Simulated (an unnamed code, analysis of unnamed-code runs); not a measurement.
# monolayer VPO5 with V_P, part 2 of 2

Question: what does V_P cost in monolayer VPO5, which spin state does it take, and where do its states lie against the vacuum level? Model: a cell of 56 host atoms with 1 P taken out and 1 V put in, with vacuum above and below.

unnamed code; plane-wave PAW DFT, PBE; supercells relaxed in a periodic cell with vacuum, the primitive cell and the final single points with the Coulomb interaction cut along the normal.

So far. Step 4 (Band edges against the vacuum level): No search for the edges ended, so they are those of this mesh alone, and the true gap can be smaller. The valence top lies 7.66 eV and the conduction bottom 6.05 eV below the vacuum level: a gap of 1.61 eV.

**5. Relaxing the neutral defect**

Level of this step: plane-wave PAW DFT, PBE, fully periodic cell with vacuum; relaxation of a defect in a monolayer at fixed charge, a uniform background where charged; PAW set soft_1 (unnamed code).

Atoms start from random displacements, so no symmetry is imposed. The relaxation runs in a plain periodic cell, 16 Å high against 31 Å with the cut-off, with 14 Å between the perfect sheet and its image; that is cheaper, but a defect with a dipole feels the field of its images there. Several total moments are run in turn (0 without spin polarisation, the others held), because an open shell can settle in more than one spin state.

The input, q0.relax/input.yaml:

```yaml
crystal:
  lattice:
    - [12.44047521, 0.0, 0.0]
    - [0.0, 12.43902908, 0.0]
    - [0.0, 0.0, 16.0]
  atoms:
    - { symbol: V, position: [0.00252017, 0.0, 0.5299818] }
    - { symbol: V, position: [0.25255068, 0.25, 0.4700182] }
    - { symbol: P, position: [0.25253137, 0.0, 0.49999036] }
    - { symbol: P, position: [0.00253948, 0.25, 0.50000964] }
    - { symbol: O, position: [0.50250663, 0.0, 0.43235469] }
    - { symbol: O, position: [0.35314685, 0.0, 0.55748134] }
    - { symbol: O, position: [0.25254347, 0.10062952, 0.44250064] }
    - { symbol: O, position: [0.25254347, 0.39937048, 0.44250064] }
    - { symbol: O, position: [0.15190103, 0.0, 0.55746024] }
    - { symbol: O, position: [0.25256422, 0.25, 0.56764531] }
    - { symbol: O, position: [0.401924, 0.25, 0.44251866] }
    - { symbol: O, position: [0.50252738, 0.14937048, 0.55749936] }
    - { symbol: O, position: [0.50252738, 0.35062952, 0.55749936] }
    - { symbol: O, position: [0.10316982, 0.25, 0.44253976] }
    - { symbol: V, position: [0.00252017, 0.5, 0.5299818] }
    - { symbol: V, position: [0.25255068, 0.75, 0.4700182] }
    - { symbol: V, position: [0.25253137, 0.5, 0.49999036] }
    - { symbol: P, position: [0.00253948, 0.75, 0.50000964] }
    - { symbol: O, position: [0.50250663, 0.5, 0.43235469] }
    - { symbol: O, position: [0.35314685, 0.5, 0.55748134] }
    - { symbol: O, position: [0.25254347, 0.60062952, 0.44250064] }
    - { symbol: O, position: [0.25254347, 0.89937048, 0.44250064] }
    - { symbol: O, position: [0.15190103, 0.5, 0.55746024] }
    - { symbol: O, position: [0.25256422, 0.75, 0.56764531] }
    - { symbol: O, position: [0.401924, 0.75, 0.44251866] }
    - { symbol: O, position: [0.50252738, 0.64937048, 0.55749936] }
    - { symbol: O, position: [0.50252738, 0.85062952, 0.55749936] }
    - { symbol: O, position: [0.10316982, 0.75, 0.44253976] }
    - { symbol: V, position: [0.50252017, 0.0, 0.5299818] }
    - { symbol: V, position: [0.75255068, 0.25, 0.4700182] }
    - { symbol: P, position: [0.75253137, 0.0, 0.49999036] }
    - { symbol: P, position: [0.50253948, 0.25, 0.50000964] }
    - { symbol: O, position: [1.00250663, 0.0, 0.43235469] }
    - { symbol: O, position: [0.85314685, 0.0, 0.55748134] }
    - { symbol: O, position: [0.75254347, 0.10062952, 0.44250064] }
    - { symbol: O, position: [0.75254347, 0.39937048, 0.44250064] }
    - { symbol: O, position: [0.65190103, 0.0, 0.55746024] }
    - { symbol: O, position: [0.75256422, 0.25, 0.56764531] }
    - { symbol: O, position: [0.901924, 0.25, 0.44251866] }
    - { symbol: O, position: [1.00252738, 0.14937048, 0.55749936] }
    - { symbol: O, position: [1.00252738, 0.35062952, 0.55749936] }
    - { symbol: O, position: [0.60316982, 0.25, 0.44253976] }
    - { symbol: V, position: [0.50252017, 0.5, 0.5299818] }
    - { symbol: V, position: [0.75255068, 0.75, 0.4700182] }
    - { symbol: P, position: [0.75253137, 0.5, 0.49999036] }
    - { symbol: P, position: [0.50253948, 0.75, 0.50000964] }
    - { symbol: O, position: [1.00250663, 0.5, 0.43235469] }
    - { symbol: O, position: [0.85314685, 0.5, 0.55748134] }
    - { symbol: O, position: [0.75254347, 0.60062952, 0.44250064] }
    - { symbol: O, position: [0.75254347, 0.89937048, 0.44250064] }
    - { symbol: O, position: [0.65190103, 0.5, 0.55746024] }
    - { symbol: O, position: [0.75256422, 0.75, 0.56764531] }
    - { symbol: O, position: [0.901924, 0.75, 0.44251866] }
    - { symbol: O, position: [1.00252738, 0.64937048, 0.55749936] }
    - { symbol: O, position: [1.00252738, 0.85062952, 0.55749936] }
    - { symbol: O, position: [0.60316982, 0.75, 0.44253976] }
basis:
  ecutwfc: 420
  xc_grid: 2
hamiltonian:
  xc: pbe
  pseudopotentials: { kind: paw, paw: { folder: soft_1 } }
kpoints:
  mp_grid: { grid: [1, 1, 1] }
scf:
  occupations: { method: fixed }
  max_iter: 100
output:
  forces: true
relax:
  f_tol: 0.03
  max_steps: 80
  random_displacement: { amplitude: 0.08, seed: 9274 }
```

Command:

```sh
$ dft run input.yaml --threads 32 --pin off --max-ram 84787MiB --backend cuda --events-out ev --progress --plain --runs-dir out --max-vram 78GiB
```

Numbers of over 12 decimals in the logs are rounded to 6 here.

Log:

```text
[... repeated set-up lines and file paths are left out, and long positions are rounded to six places ...]
[...]
Crystal: 56 atoms, lattice volume = 2475.959 Å³
Basis set: ecut = 420 eV, 48437 PW (Γ), exchange–correlation on 180×180×216 points (8 copies of the dense FFT grid, shifted against one another)
Bands: 252, of which v1, the nominal top of the filled ones, is band 196 counted from 1 (195 counted from 0)
Symmetry: 1 space group operations
k-points: 1
[...]
SCF iter   1: F=—  HF=-54285.494178 eV  |F-HF|=—  |Δ(HF+E_count)|=         —  Δρ=1.13e-1  dr2=3.09e2  ethr=3.10e-3  ⟨swp⟩=6.0  Hψ=872  notcnv=0  defer=49
[...]
SCF iter   2: F=—  HF=-54352.624237 eV  |F-HF|=—  |Δ(HF+E_count)|=    6.71e1  Δρ=2.48e-1  dr2=1.91e3  ethr=3.10e-3  ⟨swp⟩=6.0  Hψ=778  notcnv=0  defer=50  recentre
[...]
SCF iter  14: F=-54217.099176 eV  HF=-54217.099167 eV  |F-HF|=9.04e-6  |Δ(HF+E_count)|=   2.05e-5  Δρ=3.96e-5  dr2=1.85e-5  ethr=5.74e-9  ⟨swp⟩=3.0  Hψ=882  notcnv=0
SCF 1 converged in 14 iterations: F = -54217.099176 eV  dr2 = 1.85e-5
[...]
relax step   1: F+E_penalty+E_count = -54217.09917572 eV  Δ(F+E_penalty+E_count) = +0.000e0 eV  max|allowed force component| = 1.331e1 eV/Å  Δτ_max = 0.0000 Å  (14 SCF iters, dr2 threshold 2.25e-5 eV, accepted)
[...]
relax step   2: F+E_penalty+E_count = -54222.76376045 eV  Δ(F+E_penalty+E_count) = -5.665e0 eV  max|allowed force component| = 5.040e0 eV/Å  Δτ_max = 0.1435 Å  (9 SCF iters, dr2 threshold 1.00e-4 eV, accepted)
relax step   3: F+E_penalty+E_count = -54224.78791035 eV  Δ(F+E_penalty+E_count) = -2.024e0 eV  max|allowed force component| = 6.582e-1 eV/Å  Δτ_max = 0.2000 Å  (10 SCF iters, dr2 threshold 1.00e-4 eV, accepted)
relax step   4: F+E_penalty+E_count = -54224.86713501 eV  Δ(F+E_penalty+E_count) = -7.922e-2 eV  max|allowed force component| = 3.778e-1 eV/Å  Δτ_max = 0.2000 Å  (9 SCF iters, dr2 threshold 2.71e-5 eV, accepted)
relax step   5: F+E_penalty+E_count = -54224.89659150 eV  Δ(F+E_penalty+E_count) = -2.946e-2 eV  max|allowed force component| = 6.924e-2 eV/Å  Δτ_max = 0.0412 Å  (9 SCF iters, dr2 threshold 8.92e-6 eV, accepted)
relax step   6: F+E_penalty+E_count = -54224.89824095 eV  Δ(F+E_penalty+E_count) = -1.649e-3 eV  max|allowed force component| = 4.125e-2 eV/Å  Δτ_max = 0.0182 Å  (12 SCF iters, accepted)
[...]
relax step   7: F+E_penalty+E_count = -54224.89860420 eV  Δ(F+E_penalty+E_count) = -3.632e-4 eV  max|allowed force component| = 4.469e-3 eV/Å  Δτ_max = 0.0116 Å  (10 SCF iters, accepted)
SCF converged after 10 iterations
[...]
--- Relaxed structure (7 steps of the walk, 7 accepted, 0 SCFs on fresh bases) ---
  F+E_penalty+E_count = -54224.89860420 eV   max|allowed force component| = 4.469e-3 eV/Å
  atoms:
    - { symbol: V, position: [0.001475, 5.867471939441263e-5, 0.529508] }
    - { symbol: V, position: [0.252600, 0.245460, 0.469210] }
    [... 5 atoms left out ...]
    - { symbol: O, position: [0.252615, 0.389464, 0.435513] }
    [... 6 atoms left out ...]
    - { symbol: V, position: [-0.002241, 0.500039, 0.531177] }
    - { symbol: V, position: [0.252547, 0.754812, 0.469280] }
    - { symbol: V, position: [0.252544, 0.500049, 0.499693] }
    [... 1 atom left out ...]
    - { symbol: O, position: [0.506165, 0.500062, 0.433177] }
    - { symbol: O, position: [0.363045, 0.500083, 0.563847] }
    - { symbol: O, position: [0.252502, 0.610708, 0.435672] }
    [... 1 atom left out ...]
    - { symbol: O, position: [0.142074, 0.499948, 0.563911] }
    [... 19 atoms left out ...]
    - { symbol: V, position: [0.507406, 0.500048, 0.531121] }
    [... 13 atoms left out ...]
```

Wall time 4.6 s (1 × NVIDIA GB200 with 32 threads of Arm Neoverse V2, shared host); peak memory 1.2 GiB; 20 s of CPU time.

In the next tables energies count from the displaced start, and moves from the positions in the input.

Relaxation path:

```tsv
step	energy less that of the first step (eV)	largest force component (eV/Å)
1	0.0000	13.3078
2	-5.6646	5.0396
3	-7.6887	0.6582
4	-7.7680	0.3778
5	-7.7974	0.0692
6	-7.7991	0.0413
7	-7.7994	0.0045
```

The atoms that moved most (Å, from the sites as typed, ahead of the random displacement, the mean shift of all atoms taken out):

```tsv
atom	dx	dy	dz	length
O8	0.000	-0.124	-0.117	0.170
O21	-0.001	0.125	-0.114	0.169
O23	-0.123	-0.001	0.098	0.157
O20	0.123	0.000	0.097	0.156
O48	-0.017	0.001	0.059	0.062
V43	0.060	0.000	0.013	0.062
V15	-0.060	0.000	0.014	0.061
O51	0.017	-0.001	0.059	0.061
```

Neighbours of the ideal centre at the end:

```tsv
atom	distance (Å)
V17	0.005
O23	1.713
O20	1.713
O8	1.719
O21	1.719
V2	3.204
V16	3.207
V15	3.209
V43	3.210
```

All neutral relaxations:

```tsv
moment (μB)	filling	outcome	structures computed	largest displacement from the input (Å)	added thickness (Å)	time
0	fixed	converged	7	0.17	0.03	4.6 s
2	smeared	converged	5	0.17	0.05	11 s
```

With the common shift of the atoms taken out, the largest displacement is 0.17 Å, and the sheet with its defect is 0.03 Å thicker than the perfect one.

**6. Energies and states on the vacuum scale**

Single points with the cut-off give energies without the images along the normal, and levels against the vacuum; the images in the plane remain.

The cell differs from the one that the last finished run ended in (c 16.000 → 31.000 Å).

The input, q0.point.pbe/input.yaml:

```yaml
crystal:
  lattice:
    - [12.44047521, 0.0, 0.0]
    - [0.0, 12.43902908, 0.0]
    - [0.0, 0.0, 31.0]
  atoms:
    - { symbol: V, position: [0.00147542, 5.867e-05, 0.51523012] }
    - { symbol: V, position: [0.25260046, 0.24546016, 0.48410836] }
[... 5 atom lines left out ...]
    - { symbol: O, position: [0.25261495, 0.38946436, 0.46671622] }
[... 8 atom lines left out ...]
    - { symbol: V, position: [0.25254396, 0.50004882, 0.49984144] }
[... 2 atom lines left out ...]
    - { symbol: O, position: [0.36304503, 0.50008344, 0.53295327] }
    - { symbol: O, position: [0.25250247, 0.6107084, 0.46679836] }
[... 1 atom line left out ...]
    - { symbol: O, position: [0.14207438, 0.49994848, 0.53298618] }
[... 32 atom lines left out ...]
    - { symbol: O, position: [0.60417038, 0.75128133, 0.47035048] }
  periodic: [true, true, false]
basis:
  ecutwfc: 420
  xc_grid: 2
hamiltonian:
  xc: pbe
  pseudopotentials: { kind: paw, paw: { folder: soft_1 } }
kpoints:
  mp_grid: { grid: [1, 1, 1] }
scf:
  occupations: { method: fixed }
  max_iter: 100
output:
  forces: true
  eigenvalues: true
  eigenstates: { localisation: true }
  populations: true
  dos: { e_range: [-4, 4], de: 0.05, method: smearing }
checkpoint:
  write: "../q0.point.pbe.run"
  compress: false
  write_wavefunctions: false
  write_every: 100000
```

Log:

```text
[...]
Crystal: 56 atoms, lattice volume = 4797.170 Å³
Basis set: ecut = 420 eV, 93823 PW (Γ), exchange–correlation on 180×180×432 points (8 copies of the dense FFT grid, shifted against one another)
Bands: 252, of which v1, the nominal top of the filled ones, is band 196 counted from 1 (195 counted from 0)
[...]
k-points: 1
[...]
SCF iter   2: F=—  HF=-54418.396244 eV  |F-HF|=—  |Δ(HF+E_count)|=    1.25e2  Δρ=2.09e-1  dr2=2.55e3  ethr=3.10e-3  ⟨swp⟩=5.0  Hψ=805  notcnv=0  defer=51  recentre
[...]
SCF iter  18: F=—  HF=-54224.897397 eV  |F-HF|=—  |Δ(HF+E_count)|=   1.26e-7  Δρ=3.36e-6  dr2=4.42e-7  ethr=2.33e-10  ⟨swp⟩=2.0  Hψ=367  notcnv=0  defer=53
SCF iter  19: F=-54224.897397 eV  HF=-54224.897397 eV  |F-HF|=1.58e-8  |Δ(HF+E_count)|=   3.16e-8  Δρ=1.73e-6  dr2=8.61e-8  ethr=2.55e-11  ⟨swp⟩=24.0  Hψ=1853  notcnv=0
SCF 1 converged in 19 iterations: F = -54224.897397 eV  dr2 = 8.61e-8
[...]
SCF converged after 19 iterations
Free energy (F): -54224.897397 eV
[...]
Fermi energy:    -7.690191 eV
[...]
--- Band table (eV) ---
[...]
--- Löwdin populations: 56 sites ---
[...]
spilling = 0.009417 (of n_electrons = 392.000000)
[...]
```

Elapsed: 2.9 s, on 1 × NVIDIA GB200 with 32 threads; peak memory 2.1 GiB; 16 s of CPU time.

Reading the cycles: dr2 is the Hartree energy of the density residual (eV), the measure of convergence; HF is the Harris–Foulkes estimate of the energy, which meets the free energy F at convergence.

With the cut-off the largest force on the relaxed structure is 0.006 eV/Å, so the structure stays at rest.

From eigenstates.tsv, first k-point; energies on the run's zero. The participation number counts the atoms that a state is spread over, of 56; bands count from 0.

```tsv
spin	band	energy (eV)	occupation	participation	largest share on	share
both	190	-8.382	2.00	18.1	O26	0.06
both	191	-8.164	2.00	25.5	O36	0.05
both	192	-8.151	2.00	25.0	O50	0.06
both	193	-8.118	2.00	32.2	O26	0.05
both	194	-8.117	2.00	32.2	O11	0.05
both	195	-7.690	2.00	32.4	O35	0.04
both	196	-6.031	0.00	7.3	V44	0.22
both	197	-6.031	0.00	7.3	V1	0.22
both	198	-6.012	0.00	8.5	V2	0.16
both	199	-5.838	0.00	7.1	V29	0.20
both	200	-5.829	0.00	7.6	V2	0.22
```

Under PBE at the zone centre alone, the highest filled state is spread over 32 of 56 atoms, and the lowest empty one, 1.66 eV above it, is spread over 7 of 56 atoms.

Formation energy from total energies, with P (black phosphorus) and V (bcc) as references:

```tsv
total moment (μB)	formation energy (eV)
0	-0.29
2	1.36
```

**7. Summary of results**

- valence top of the perfect sheet below vacuum: 7.66 eV
- gap of the perfect sheet (PBE), on this mesh alone: 1.61 eV
- largest displacement, common shift taken out: 0.17 Å
- atoms nearest to the centre: V 0.00, O 1.71, O 1.71, O 1.72, O 1.72, V 3.20, V 3.21, V 3.21, V 3.21 Å
- formation energy, elements as references (PBE): -0.29 eV
- moment of the lowest state among those obtained: 0 μB

**Reading.** Under PBE the neutral defect costs -0.29 eV against the perfect sheet and the elements' reference phases, so it is downhill from them, lowest with the moment held at 0 μB; the state with 2 μB lies 1.65 eV higher. Keep in mind: the images lie 12.4 Å apart in the plane; semilocal functionals make the gap too small and spread bound carriers; Kohn–Sham levels are not transition levels, and excitons, strong in sheets, are left out; a free-standing sheet, no substrate.

[Logs are printed without paths, hosts, clocks, repeated set-up lines and the standing remarks that a program may print on its own settings, such as how far it seeks lower states.]

[Hosts, paths, dates, database ids (printed as entryN), source tags and the programs' standing remarks are cut or masked in the printed files.]

[Maps of the electrostatic potential energy from the unnamed code leave out the sawtooth potential of an applied field or a dipole correction, so their vacuum need not be flat.]
